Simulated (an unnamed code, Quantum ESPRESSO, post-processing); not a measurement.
# Work function of Pt(100), 7 layers, part 2 of 2

How much energy does it take to lift an electron out of Pt(100), 7 layers, and how far do the settings matter?

Quantum ESPRESSO 7.5; plane-wave DFT, PBE, GBRV ultrasoft pseudopotentials; cross-check by the unnamed code with PAW datasets.

So far. Step 11 (Electrostatic potential): The upper face goes from 5.693 eV (PBE, GBRV) to 6.072 eV, a change of +0.379 eV. Step 13 (Potential by pp.x): The upper face goes from 5.693 eV (PBE, GBRV) to 6.082 eV, a change of +0.389 eV.

### Step 14. Cross-check with the unnamed code

A second code with its own PAW datasets, on the same atoms.

Level of this step: plane-wave DFT, PBE, unnamed-code PAW (unnamed code).

File input.yaml:

```yaml
crystal:
  lattice:
    - [2.7718585823, 0.0, 0.0]
    - [0.0, 2.7718585823, 0.0]
    - [0.0, 0.0, 27.76]
  atoms:
    - { symbol: Pt, position: [0.0, 0.0, 0.2855839072] }
    - { symbol: Pt, position: [0.5, 0.5, 0.3566803229] }
    - { symbol: Pt, position: [0.0, 0.0, 0.4293948127] }
    - { symbol: Pt, position: [0.5, 0.5, 0.5] }
    - { symbol: Pt, position: [0.0, 0.0, 0.5706051873] }
    - { symbol: Pt, position: [0.5, 0.5, 0.6433196771] }
    - { symbol: Pt, position: [0.0, 0.0, 0.7144160928] }
kpoints:
  mp_grid: { grid: [10, 10, 1] }
hamiltonian:
  xc: pbe
scf:
  occupations: { method: fermi_dirac, width: 0.1 }
  convergence: { dr2_threshold: 1.0e-08 }
efield:
  axis: 3
  dipole_correction: true
  ramp_position: 0.97
  ramp_width: 0.04
output:
  write_potential: true
  write_density: true
  volumetric_format: npy
```

Command:

```bash
> dft run input.yaml --threads 8 --pin off --max-ram 16384MiB --backend cpu --events-out ev --progress --plain --runs-dir out
```

Run time: 6.3 s. Hardware: 8 threads of Arm Neoverse V2, shared host; peak memory 1 GiB; 45 s of CPU time.

This step gave:

| Item | Value |
| --- | --- |
| free energy | -87659.4823 eV |
| energy at zero smearing | -87659.2851 eV |
| smearing term TS | 0.3944 eV |
| Fermi energy | 8.683 eV |
| symmetry operations | 8 |
| work function of the upper face | 5.671 eV |
| work function of the lower face | 5.671 eV |
| dipole along the normal | 7.08e-7 e·Å |

The potential energy (planar mean) oscillates, so the rows of the table below give means over windows of 2.02 Å about each position, cut where the curve ends. Its maxima inside the range that stand out by 2 % of the span (Å: eV): 9.0: -2.70, 10.8: -2.49, 12.9: -3.12, 14.9: -3.12, 16.9: -2.49, 18.8: -2.70. Its minima: 8.0: -20.1, 9.8: -20.3, 11.9: -20.4, 13.9: -20.5, 15.9: -20.4, 17.9: -20.3, 19.8: -20.1.

Electrostatic potential energy of an electron, with the sawtooth; zero at the Fermi level. Table of potential energy by z; means over each step:

| z (Å) | planar mean (eV) | running mean (eV) |
| --- | --- | --- |
| 1.01 | 5.67 | 5.67 |
| 3.03 | 5.67 | 5.67 |
| 5.05 | 5.61 | 5.49 |
| 7.07 | -4.91 | -4.23 |
| 9.09 | -12.1 | -11.9 |
| 11.11 | -11.8 | -11.8 |
| 13.13 | -12.5 | -12.3 |
| 15.15 | -12.4 | -12.2 |
| 17.17 | -11.8 | -11.8 |
| 19.19 | -11.9 | -11.6 |
| 21.21 | 1.28 | -0.111 |
| 23.23 | 5.66 | 5.63 |
| 25.25 | 5.67 | 5.67 |
| 27.27 | 5.67 | 5.67 |

The valence density oscillates, so the rows of the table below give means over windows of 2.02 Å about each position, cut where the curve ends. Its maxima inside the range that stand out by 2 % of the span (Å: e/Å³): 8.0: 2.03, 9.8: 2.04, 11.9: 2.04, 13.9: 2.07, 15.9: 2.04, 17.9: 2.04, 19.8: 2.03. Its minima: 9.0: 0.440, 10.8: 0.415, 12.9: 0.447, 14.9: 0.447, 16.9: 0.415, 18.8: 0.440.

Mean over planes. The valence density by z; means over each step:

z (Å), valence density (e/Å³) and a bar:
```
     3.03       0.00 
     5.05       0.00 
     7.07       0.73 ##################
     9.09       1.20 ##############################
    11.11       1.16 #############################
    13.13       1.21 ##############################
    15.15       1.21 ##############################
    17.17       1.16 #############################
    19.19       1.19 #############################
    21.21       0.25 ######
    23.23       0.00 
    25.25       0.00
```

The unnamed code gives 5.671 eV against 5.693 eV.

### Step 15. All levels side by side

All levels:

| level | upper face (eV) | lower face (eV) | dipole (e Å) | CPU time (s) |
| --- | --- | --- | --- | --- |
| QE PBE GBRV, periodic | 5.693 | 5.693 | - | - |
| QE PBE GBRV, ESM bc1 | 5.693 | 5.693 | - | - |
| QE LDA PseudoDojo norm-conserving, periodic | 6.072 | 6.072 | - | - |
| QE LDA GBRV ultrasoft, periodic | 6.082 | 6.082 | - | - |
| unnamed-code PBE PAW, sawtooth | 5.671 | 5.671 | 7.08e-7 | 44.62 |

The times are CPU seconds on a shared host.

### Step 16. SCF with pw.x, with conv_thr = 1e-05

A sensitivity test on the input.

Level of this step: plane-wave DFT, PBE, GBRV ultrasoft pseudopotentials (Quantum ESPRESSO 7.5).

File scf.w0.in:

```
&control
  prefix = 'scf.w0'
  outdir = './out'
  pseudo_dir = './pseudo'
  calculation = 'scf'
  tprnfor = .true.
/
&system
  ibrav = 0
  nat = 7
  ntyp = 1
  ecutwfc = 40
  ecutrho = 200
  occupations = 'smearing'
  smearing = 'mv'
  degauss = 0.02
/
&electrons
  conv_thr = 1e-05
  mixing_beta = 0.4
  electron_maxstep = 120
  mixing_mode = 'local-TF'
/
ATOMIC_SPECIES
  Pt  195.0840  pt_pbe_v1.4.uspp.F.UPF
CELL_PARAMETERS angstrom
  2.77185858225127 0.00000000000000 0.00000000000000
  0.00000000000000 2.77185858225127 0.00000000000000
  0.00000000000000 0.00000000000000 27.76000000000000
ATOMIC_POSITIONS crystal
  Pt  0.000000000000 0.000000000000 0.285583907200
  Pt  0.500000000000 0.500000000000 0.356680322900
  Pt  0.000000000000 0.000000000000 0.429394812700
  Pt  0.500000000000 0.500000000000 0.500000000000
  Pt  0.000000000000 0.000000000000 0.570605187300
  Pt  0.500000000000 0.500000000000 0.643319677100
  Pt  0.000000000000 0.000000000000 0.714416092800
K_POINTS automatic
  10 10 1 0 0 0
```

Command:

```bash
> OMP_NUM_THREADS=1 mpirun -n 8 pw.x -nk 4 -in scf.w0.in > scf.w0.out
```

The changed values were drawn from a wide range, not chosen for quality; the comparison shows what they did here together.

Beside the run it was changed from:

| quantity | this run | unchanged run | difference |
| --- | --- | --- | --- |
| free energy (eV) | -20064.71 | -20064.71 | 2.5e-5 |
| SCF iterations | 12 | 14 |  |

The free energy moves by +0.0035 meV an atom.

### Step 17. Potential by pp.x

The same post-processing, on the changed run.

File scf.w0.pot.in:

```
&inputpp
  prefix = 'scf.w0'
  outdir = './out'
  filplot = 'scf.w0.pot.dat'
  plot_num = 11
/
```

Command:

```bash
> OMP_NUM_THREADS=1 mpirun -n 8 pp.x -in scf.w0.pot.in > scf.w0.pot.out
```

Beside the run it was changed from:

| quantity | this run | unchanged run | difference |
| --- | --- | --- | --- |
| work function of the upper face (eV) | 5.674 | 5.693 | -0.019 |
| work function of the lower face (eV) | 5.675 | 5.693 | -0.019 |
| upper vacuum line continued to the top atoms, over the Fermi level (eV) | 5.674 | 5.693 | -0.019 |
| lower vacuum line continued to the bottom atoms, over the Fermi level (eV) | 5.674 | 5.693 | -0.019 |

Levels move by up to 19 meV, which is small.

### Step 18. SCF with pw.x, with no degauss

Another try, with an input changed as a hurried user might.

File scf.bad.in:

```
&control
  prefix = 'scf.bad'
  outdir = './out'
  pseudo_dir = './pseudo'
  calculation = 'scf'
  tprnfor = .true.
/
&system
  ibrav = 0
  nat = 7
  ntyp = 1
  ecutwfc = 40
  ecutrho = 200
  occupations = 'smearing'
  smearing = 'mv'
/
&electrons
  conv_thr = 1e-07
  mixing_beta = 0.4
  electron_maxstep = 50
  mixing_mode = 'local-TF'
/
ATOMIC_SPECIES
  Pt  195.0840  pt_pbe_v1.4.uspp.F.UPF
CELL_PARAMETERS angstrom
  2.77185858225127 0.00000000000000 0.00000000000000
  0.00000000000000 2.77185858225127 0.00000000000000
  0.00000000000000 0.00000000000000 27.76000000000000
ATOMIC_POSITIONS crystal
  Pt  0.000000000000 0.000000000000 0.285583907200
  Pt  0.500000000000 0.500000000000 0.356680322900
  Pt  0.000000000000 0.000000000000 0.429394812700
  Pt  0.500000000000 0.500000000000 0.500000000000
  Pt  0.000000000000 0.000000000000 0.570605187300
  Pt  0.500000000000 0.500000000000 0.643319677100
  Pt  0.000000000000 0.000000000000 0.714416092800
K_POINTS automatic
  10 10 1 0 0 0
```

Command:

```bash
> OMP_NUM_THREADS=1 mpirun -n 8 pw.x -nk 4 -in scf.bad.in > scf.bad.out
```

The program refused the input before any cycle.

The program's message: “Error in routine  set_occupations (1): smearing requires a value for gaussian broadening (degauss)”

The change that led to it: system.degauss left out.

The message: “set_occupations (1): smearing requires a value for gaussian broadening (degauss)”. Smearing needs a width: set degauss, in Ry.

### Step 19. By hand

In the first self-consistent run, on its own zero, the Fermi level is 8.261 eV and the upper vacuum level 13.954 eV: φ = 13.954 − (8.261) = 5.693 eV.

### Step 20. Summary of results

```
work function of the upper face, PBE, GBRV : 5.69 eV
work function of the lower face, PBE, GBRV : 5.69 eV
upper face by ESM                          : 5.69 eV
upper face by unnamed                      : 5.67 eV
```

In words: At the first level (PBE, GBRV ultrasoft) the work function comes to 5.69 eV on both faces. ESM differs from the periodic treatment by -0 meV on the upper face and -0 meV on the lower. Over the levels tried the upper face spans 5.67 eV (unnamed-code PBE PAW, sawtooth) to 6.08 eV (QE LDA GBRV ultrasoft, periodic). Quantum ESPRESSO and the unnamed code give 5.69 and 5.67 eV for the upper face, which agree. The unnamed code ran with Fermi-Dirac smearing of 0.1 eV against cold smearing of 0.02 Ry, which alone can move a level by some tens of meV. With 10×10 points and so few layers the values hold to some 0.05 to 0.1 eV. The slab is cut at a tabulated measured bulk lattice constant, given to two decimals. Spin-orbit coupling is left out; depending on the atoms that carry the levels of interest, it can split and shift them by tenths of an eV to an eV or more.

Comparison with the measured values:

| quantity | measured | QE PBE GBRV | QE PBE GBRV, ESM bc1 | QE LDA PseudoDojo | QE LDA GBRV | unnamed-code PBE PAW |
| --- | --- | --- | --- | --- | --- | --- |
| work function (clean (100) face, which reconstructs) (eV) | 5.7 | 5.69 (-0.01 eV) | 5.69 (-0.01 eV) | 6.07 (+0.37 eV) | 6.08 (+0.38 eV) | 5.67 (-0.03 eV) |

Measured values from arxiv:1902.07811 (2019).

Verdict: For the work function, of the levels listed nearest comes QE PBE GBRV (-0.01 eV, good agreement) and farthest QE LDA GBRV (+0.38 eV, fair agreement). The grades are ours: good and fair within 3 and 7 % for the work function. Other measurements of the same face can differ from the value quoted by 0.1 to 0.2 eV.

[Logs are printed without paths, hosts, clocks, repeated set-up lines and the standing remarks that a program may print on its own settings, such as how far it seeks lower states.]

[Hosts, paths, dates, database ids (printed as entryN), source tags and the programs' standing remarks are cut or masked in the printed files.]

[Maps of the electrostatic potential energy from the unnamed code leave out the sawtooth potential of an applied field or a dipole correction, so their vacuum need not be flat; planar profiles and work functions include it.]
